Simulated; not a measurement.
# Ge_Si (0) in a 72-atom cell of Si (Fd-3m)

How does the lattice of Si (Fd-3m) respond to Ge_Si at charge 0, and which states lie at the filling edge? The model is a cell of 72 host atoms with 1 Si taken out and 1 Ge put in.

Program: an electronic-structure code. Level of theory: plane-wave PAW DFT, PBEsol; relaxation and single points of a defect supercell. Results are calculated unless marked as measured.

This is a report of a sequence of runs, with most program output left out.

### Step 1. Starting point

The cell holds 72 atoms: 71 Si and 1 Ge. Its edges and angles: a = 11.527 Å, b = 11.527 Å, c = 15.369 Å, α = 60.0°, β = 60.0°, γ = 60.0°. It derives from Si (space group Fd-3m). Nearest the centre at fractional (0.583, 0.583, 0.438): Ge35 at 0.00 Å, Si44 at 2.35 Å, Si60 at 2.35 Å, Si36 at 2.35 Å, Si38 at 2.35 Å, Si59 at 3.84 Å, Si43 at 3.84 Å, Si57 at 3.84 Å.

The host's dielectric constants go in as inputs: 13.29 for the electrons alone, 13.29 with the ions, computed on the host (DFPT, PBEsol).

The cell's shortest repeat is 11.5 Å.

### Step 2. Relaxing the atoms, PBEsol

The atoms start from small random displacements, which break the site symmetry. Forces are taken at the zone centre alone.

q0.relax/input.yaml

```yaml
crystal:
  lattice:
    - [0.0, 8.15058446, 8.15058446]
    - [8.15058446, 0.0, 8.15058446]
    - [10.86744594, 10.86744594, 0.0]
  atoms:
    - { symbol: Si, position: [0.25, 0.25, 0.1875] }
    - { symbol: Si, position: [0.16666667, 0.16666667, 0.125] }
    - { symbol: Si, position: [0.25, 0.25, 0.4375] }
    - { symbol: Si, position: [0.16666667, 0.16666667, 0.375] }
    - { symbol: Si, position: [0.25, 0.25, 0.6875] }
    - { symbol: Si, position: [0.16666667, 0.16666667, 0.625] }
    - { symbol: Si, position: [0.25, 0.25, 0.9375] }
    - { symbol: Si, position: [0.16666667, 0.16666667, 0.875] }
    - { symbol: Si, position: [0.25, 0.58333333, 0.1875] }
    - { symbol: Si, position: [0.16666667, 0.5, 0.125] }
    - { symbol: Si, position: [0.25, 0.58333333, 0.4375] }
    - { symbol: Si, position: [0.16666667, 0.5, 0.375] }
    - { symbol: Si, position: [0.25, 0.58333333, 0.6875] }
    - { symbol: Si, position: [0.16666667, 0.5, 0.625] }
    - { symbol: Si, position: [0.25, 0.58333333, 0.9375] }
    - { symbol: Si, position: [0.16666667, 0.5, 0.875] }
    - { symbol: Si, position: [0.25, 0.91666667, 0.1875] }
    - { symbol: Si, position: [0.16666667, 0.83333333, 0.125] }
    - { symbol: Si, position: [0.25, 0.91666667, 0.4375] }
    - { symbol: Si, position: [0.16666667, 0.83333333, 0.375] }
    - { symbol: Si, position: [0.25, 0.91666667, 0.6875] }
    - { symbol: Si, position: [0.16666667, 0.83333333, 0.625] }
    - { symbol: Si, position: [0.25, 0.91666667, 0.9375] }
    - { symbol: Si, position: [0.16666667, 0.83333333, 0.875] }
    - { symbol: Si, position: [0.58333333, 0.25, 0.1875] }
    - { symbol: Si, position: [0.5, 0.16666667, 0.125] }
    - { symbol: Si, position: [0.58333333, 0.25, 0.4375] }
    - { symbol: Si, position: [0.5, 0.16666667, 0.375] }
    - { symbol: Si, position: [0.58333333, 0.25, 0.6875] }
    - { symbol: Si, position: [0.5, 0.16666667, 0.625] }
    - { symbol: Si, position: [0.58333333, 0.25, 0.9375] }
    - { symbol: Si, position: [0.5, 0.16666667, 0.875] }
    - { symbol: Si, position: [0.58333333, 0.58333333, 0.1875] }
    - { symbol: Si, position: [0.5, 0.5, 0.125] }
    - { symbol: Ge, position: [0.58333333, 0.58333333, 0.4375] }
    - { symbol: Si, position: [0.5, 0.5, 0.375] }
    - { symbol: Si, position: [0.58333333, 0.58333333, 0.6875] }
    - { symbol: Si, position: [0.5, 0.5, 0.625] }
    - { symbol: Si, position: [0.58333333, 0.58333333, 0.9375] }
    - { symbol: Si, position: [0.5, 0.5, 0.875] }
    - { symbol: Si, position: [0.58333333, 0.91666667, 0.1875] }
    - { symbol: Si, position: [0.5, 0.83333333, 0.125] }
    - { symbol: Si, position: [0.58333333, 0.91666667, 0.4375] }
    - { symbol: Si, position: [0.5, 0.83333333, 0.375] }
    - { symbol: Si, position: [0.58333333, 0.91666667, 0.6875] }
    - { symbol: Si, position: [0.5, 0.83333333, 0.625] }
    - { symbol: Si, position: [0.58333333, 0.91666667, 0.9375] }
    - { symbol: Si, position: [0.5, 0.83333333, 0.875] }
    - { symbol: Si, position: [0.91666667, 0.25, 0.1875] }
    - { symbol: Si, position: [0.83333333, 0.16666667, 0.125] }
    - { symbol: Si, position: [0.91666667, 0.25, 0.4375] }
    - { symbol: Si, position: [0.83333333, 0.16666667, 0.375] }
    - { symbol: Si, position: [0.91666667, 0.25, 0.6875] }
    - { symbol: Si, position: [0.83333333, 0.16666667, 0.625] }
    - { symbol: Si, position: [0.91666667, 0.25, 0.9375] }
    - { symbol: Si, position: [0.83333333, 0.16666667, 0.875] }
    - { symbol: Si, position: [0.91666667, 0.58333333, 0.1875] }
    - { symbol: Si, position: [0.83333333, 0.5, 0.125] }
    - { symbol: Si, position: [0.91666667, 0.58333333, 0.4375] }
    - { symbol: Si, position: [0.83333333, 0.5, 0.375] }
    - { symbol: Si, position: [0.91666667, 0.58333333, 0.6875] }
    - { symbol: Si, position: [0.83333333, 0.5, 0.625] }
    - { symbol: Si, position: [0.91666667, 0.58333333, 0.9375] }
    - { symbol: Si, position: [0.83333333, 0.5, 0.875] }
    - { symbol: Si, position: [0.91666667, 0.91666667, 0.1875] }
    - { symbol: Si, position: [0.83333333, 0.83333333, 0.125] }
    - { symbol: Si, position: [0.91666667, 0.91666667, 0.4375] }
    - { symbol: Si, position: [0.83333333, 0.83333333, 0.375] }
    - { symbol: Si, position: [0.91666667, 0.91666667, 0.6875] }
    - { symbol: Si, position: [0.83333333, 0.83333333, 0.625] }
    - { symbol: Si, position: [0.91666667, 0.91666667, 0.9375] }
    - { symbol: Si, position: [0.83333333, 0.83333333, 0.875] }
  host:
    repeats: [3, 3, 4]
    atoms:
      - { symbol: Si, position: [0.75, 0.75, 0.75] }
      - { symbol: Si, position: [0.5, 0.5, 0.5] }
basis:
  ecutwfc: 420
  xc_grid: 2
hamiltonian:
  xc: pbesol
kpoints:
  mp_grid: { grid: [1, 1, 1] }
scf:
  occupations: { method: fixed }
  max_iter: 100
output:
  forces: true
  charged_corrections:
    epsilon: 13.29
    static_epsilon: 13.29
    defect_position: [0.583333, 0.583333, 0.4375]
relax:
  f_tol: 0.02
  max_steps: 80
  random_displacement: { seed: 3838 }
checkpoint:
  write: "../q0.relax.run"
  compress: false
  write_wavefunctions: true
  write_every: 100000
```

Command:

```console
dft run input.yaml --threads 4 --pin off --max-ram 6594MiB --backend cpu --events-out ev --progress --plain --runs-dir out
```

Wall time 21 s (4 threads of Intel Xeon Platinum 8488C (Sapphire Rapids), shared host); peak memory 1.5 GiB; 74 s of CPU time.

Relaxation path:

```
step  energy less that of the first step (eV)  largest force component (eV/Å)
   1                                   0.0000                          1.4989
   2                                  -2.0184                          0.4230
   3                                  -2.1621                          0.0447
   4                                  -2.1641                          0.0090
```

The atoms that moved most (Å, from the sites as typed, ahead of the random displacement, the mean shift of all atoms taken out):

```
atom      dx      dy      dz  length
Si38   0.021   0.024  -0.027   0.042
Si44   0.013  -0.023   0.019   0.032
Si60  -0.021   0.011   0.020   0.032
Si36  -0.017  -0.017  -0.018   0.030
Si29   0.000   0.009  -0.011   0.014
Si13   0.008   0.003  -0.009   0.013
Si37   0.008   0.007  -0.001   0.011
Ge35   0.006   0.006  -0.005   0.009
```

The largest force component ends at 0.0090 eV/Å, within the tolerance of 0.02 eV/Å. The energy fell by 2.16 eV, counted from the randomly displaced start.

Neighbours of Ge35 at the end:

```
atom  distance (Å)
Si38         2.385
Si36         2.387
Si60         2.387
Si44         2.387
Si37         3.845
Si59         3.846
Si43         3.847
Si27         3.847
Si13         3.847
Si11         3.848
Si51         3.848
Si19         3.848
Si29         3.849
Si33         3.853
Si57         3.857
Si41         3.857
```

### Step 3. Single point

The relaxed structure is kept and the sampling changed to a 2×2×2 shifted mesh. This run also reports how far each state near the gap is spread.

The sampling is now a 2×2×2 shifted mesh.

q0.point/input.yaml

```yaml
crystal:
  checkpoint: "../q0.relax.run"
  host: checkpoint
basis:
  ecutwfc: 420
  xc_grid: 2
hamiltonian:
  xc: pbesol
kpoints:
  mp_grid: { grid: [2, 2, 2], shift: [0.5, 0.5, 0.5] }
scf:
  occupations: { method: fermi_dirac, width: 0.01 }
  max_iter: 100
output:
  forces: true
  eigenvalues: true
  charged_corrections:
    epsilon: 13.29
    static_epsilon: 13.29
    defect_position: [0.583333, 0.583333, 0.4375]
  eigenstates: { localisation: true }
  populations: true
  band_densities: [{ bands: [v1, v1] }, { bands: [c1, c1] }]
  write_density: true
  write_potential: true
  volumetric_format: npy
  elf: true
checkpoint:
  read: "../q0.relax.run"
  write: "../q0.point.run"
  compress: false
  write_wavefunctions: false
  write_every: 100000
```

The job ended after 57 s (4 threads; peak memory 6.1 GiB; 3.5 min of CPU time).

Under PBEsol at a 2×2×2 shifted mesh the largest force component on this structure is 0.06 eV/Å.

States next to the filling edge at the first k-point, on the run's own zero (eigenstates.tsv). The participation number counts the atoms that a state is spread over, of 72; bands count from 0.

```
spin  band  energy (eV)  occupation  participation  largest share on  share
both   143        5.211        2.00           56.3              Ge35   0.03
both   144        5.393        2.00           71.7              Ge35   0.02
both   145        5.459        2.00           71.7              Si36   0.02
both   146        5.619        2.00           71.7              Ge35   0.02
both   147        6.024        2.00           71.7              Ge35   0.02
both   148        6.094        2.00           71.9              Ge35   0.02
both   149        6.883        0.00           71.8              Si47   0.01
both   150        7.101        0.00           71.6              Si36   0.02
both   151        7.268        0.00           71.7              Si10   0.02
both   152        7.581        0.00           71.3              Si38   0.02
both   153        7.597        0.00           70.2              Si71   0.02
```

Under PBEsol at the first k-point of a 2×2×2 shifted mesh, the highest filled state is spread over 72 of 72 atoms, and the lowest empty one, 0.79 eV above it, is spread over 72 of 72 atoms.

Valence electrons by atom (Löwdin), nearest atoms first, with the excess over far atoms of the same element, which can also hold differences between inequivalent host sites (the log counts sites from 0):

```
atom  distance from the centre (Å)  electrons  excess
Ge35                          0.02     14.060       -
Si60                          2.38      3.941  -0.023
Si44                          2.38      3.941  -0.023
Si36                          2.38      3.941  -0.023
Si38                          2.40      3.940  -0.024
Si33                          3.84      3.965   0.001
Si57                          3.84      3.965   0.001
Si41                          3.84      3.965   0.001
```

Smooth density of the highest filled band in the ac plane at fractional y = 0.583, through the centre, with atoms of Si and Ge within 0.45 Å of it.

Values in units of 1e-3 Å⁻³, 13 rows by 16 columns, each cell a mean:
```
1.6 0.7 0.8 2.4 1.5 1.6 0.9 0.5 2.1 2.1 1.6 1.2 0.5 1.5 2.3 1.5
4.0 2.7 0.9 0.5 1.2 3.8 3.5 1.5 0.5 0.9 3.1 3.7 2.0 0.6 0.5 2.1
0.3 1.1 4.6 4.8 1.0 0.2 0.7 3.5 6.3 2.2 0.3 0.4 1.7 5.0 3.0 0.4
0.7 0.3 1.8 4.2 1.7 0.9 0.5 0.9 4.2 3.2 1.0 0.5 0.5 2.8 3.6 1.1
4.4 2.6 0.6 0.5 1.6 4.4 3.5 1.1 0.4 1.1 3.7 4.0 1.8 0.3 0.6 2.5
0.8 1.4 3.5 2.9 0.6 0.6 1.2 3.3 4.2 1.2 0.5 0.9 1.8 3.7 1.8 0.4
0.3 0.3 2.8 5.4 1.8 0.3 0.2 2.0 5.8 3.4 0.6 0.2 0.7 4.3 4.7 1.0
4.0 2.1 0.5 0.6 1.5 4.1 2.7 0.7 0.7 2.9 3.1 3.5 1.5 0.3 0.7 2.4
1.8 2.1 2.5 1.6 0.6 1.5 2.1 2.5 2.1 0.8 1.7 2.1 2.1 2.3 1.0 0.8
0.1 0.5 3.7 6.3 1.9 0.2 0.3 2.7 7.7 3.9 0.4 0.1 1.0 5.7 5.6 1.0
2.8 1.3 0.5 1.1 1.3 2.8 1.8 0.5 1.0 1.4 2.5 2.3 0.8 0.6 1.3 2.0
3.3 2.8 1.6 0.8 0.8 2.6 2.9 1.9 0.9 0.8 2.2 2.8 2.0 1.2 0.5 1.6
0.1 0.7 4.4 6.2 1.6 0.1 0.4 3.2 7.3 3.1 0.3 0.2 1.6 6.1 4.5 0.6
```
Columns run along a (11.5 Å), rows up along c (15.4 Å). Atoms in or near the plane, at fractional coordinates: Si at (0.25, 0.19), Si at (0.25, 0.44), Si at (0.25, 0.69), Si at (0.25, 0.94), Si at (0.58, 0.19), Ge at (0.58, 0.44), Si at (0.58, 0.69), Si at (0.58, 0.94), Si at (0.92, 0.19), Si at (0.92, 0.44), Si at (0.92, 0.69), Si at (0.92, 0.94).

Smooth density of the lowest empty band in the ac plane at fractional y = 0.583, through the centre, with atoms of Si and Ge within 0.45 Å of it.

Ten even steps from '_' (-0.30 × 1e-3 Å⁻³) to '@' (3.38 × 1e-3 Å⁻³), each cell a mean:
```
++--::::--======##@@##==--::--==++==++%%@@**==--::--======**@@%%
**--::....::--::::++%%++--::....::--::--####==::....::--::::==##
++==----::::::::--==++++----::::::::----++++==----::::::::--==++
====++++++==--------======++**++==--------====++****++--------==
----==++++====----------====++++==------------==++++==----------
==----========++++++==------====--==++**++==----==========++++==
++--::::--======##%%**==--::::--==--==%%@@**--::::--==++==**@@%%
**--::....::::::::++**==::......::::::--**##==::....::--::::==##
++==----::::::::--==**++==----::::::::--==++==------::::::--==++
====++****++--------====++****++==--::::----==++****++==--------
----==++++==------------========--::::::------==++++++====------
------======--==++++==--------------======--------====--==++**==
++--::::--======##@@##==--::::--======**##++--::::--======**@@@@
**--::....::--::::++##++--......::--____****--::....::::::::==%%
++==----::::::::--==++==----::::..::::--====--::::::::::::::--++
====++**++==----------====++**++==--::::::::--==++++++----------
--====++++====----------==++++++====----------==++++++==--------
==----========++**++==------====--==++**++==----==========++++==
++--::----======##@@##==--::----==--==%%@@**--::::--==++==++%%##
**--::....::::::::++##++--::....::::::--****==::....::::::::--**
++==----::::::::--==++++==----::::::::--==++==------::::::--==++
====++****==--------======++**++==--::----====++****++==--------
----==++++==------------====++++==------------====++====--------
------======--++++++==------========++++++==------====--==++++==
```
Columns run along a (11.5 Å), rows up along c (15.4 Å). Atoms in or near the plane, at fractional coordinates: Si at (0.25, 0.19), Si at (0.25, 0.44), Si at (0.25, 0.69), Si at (0.25, 0.94), Si at (0.58, 0.19), Ge at (0.58, 0.44), Si at (0.58, 0.69), Si at (0.58, 0.94), Si at (0.92, 0.19), Si at (0.92, 0.44), Si at (0.92, 0.69), Si at (0.92, 0.94).

[end of part 1 of 2]

[Logs are printed without paths, hosts, clocks, repeated set-up lines and the standing remarks that a program may print on its own settings, such as how far it seeks lower states.]

[Hosts, paths, dates, database ids (printed as entryN), source tags and the programs' standing remarks are cut or masked in the printed files.]

[A defect's name tells the site on which it was built; relaxed atoms can leave that site.]

[For some hosts the program warned that the k-mesh of the response run may be too coarse for force constants and the static dielectric constant; such warnings are not shown here.]
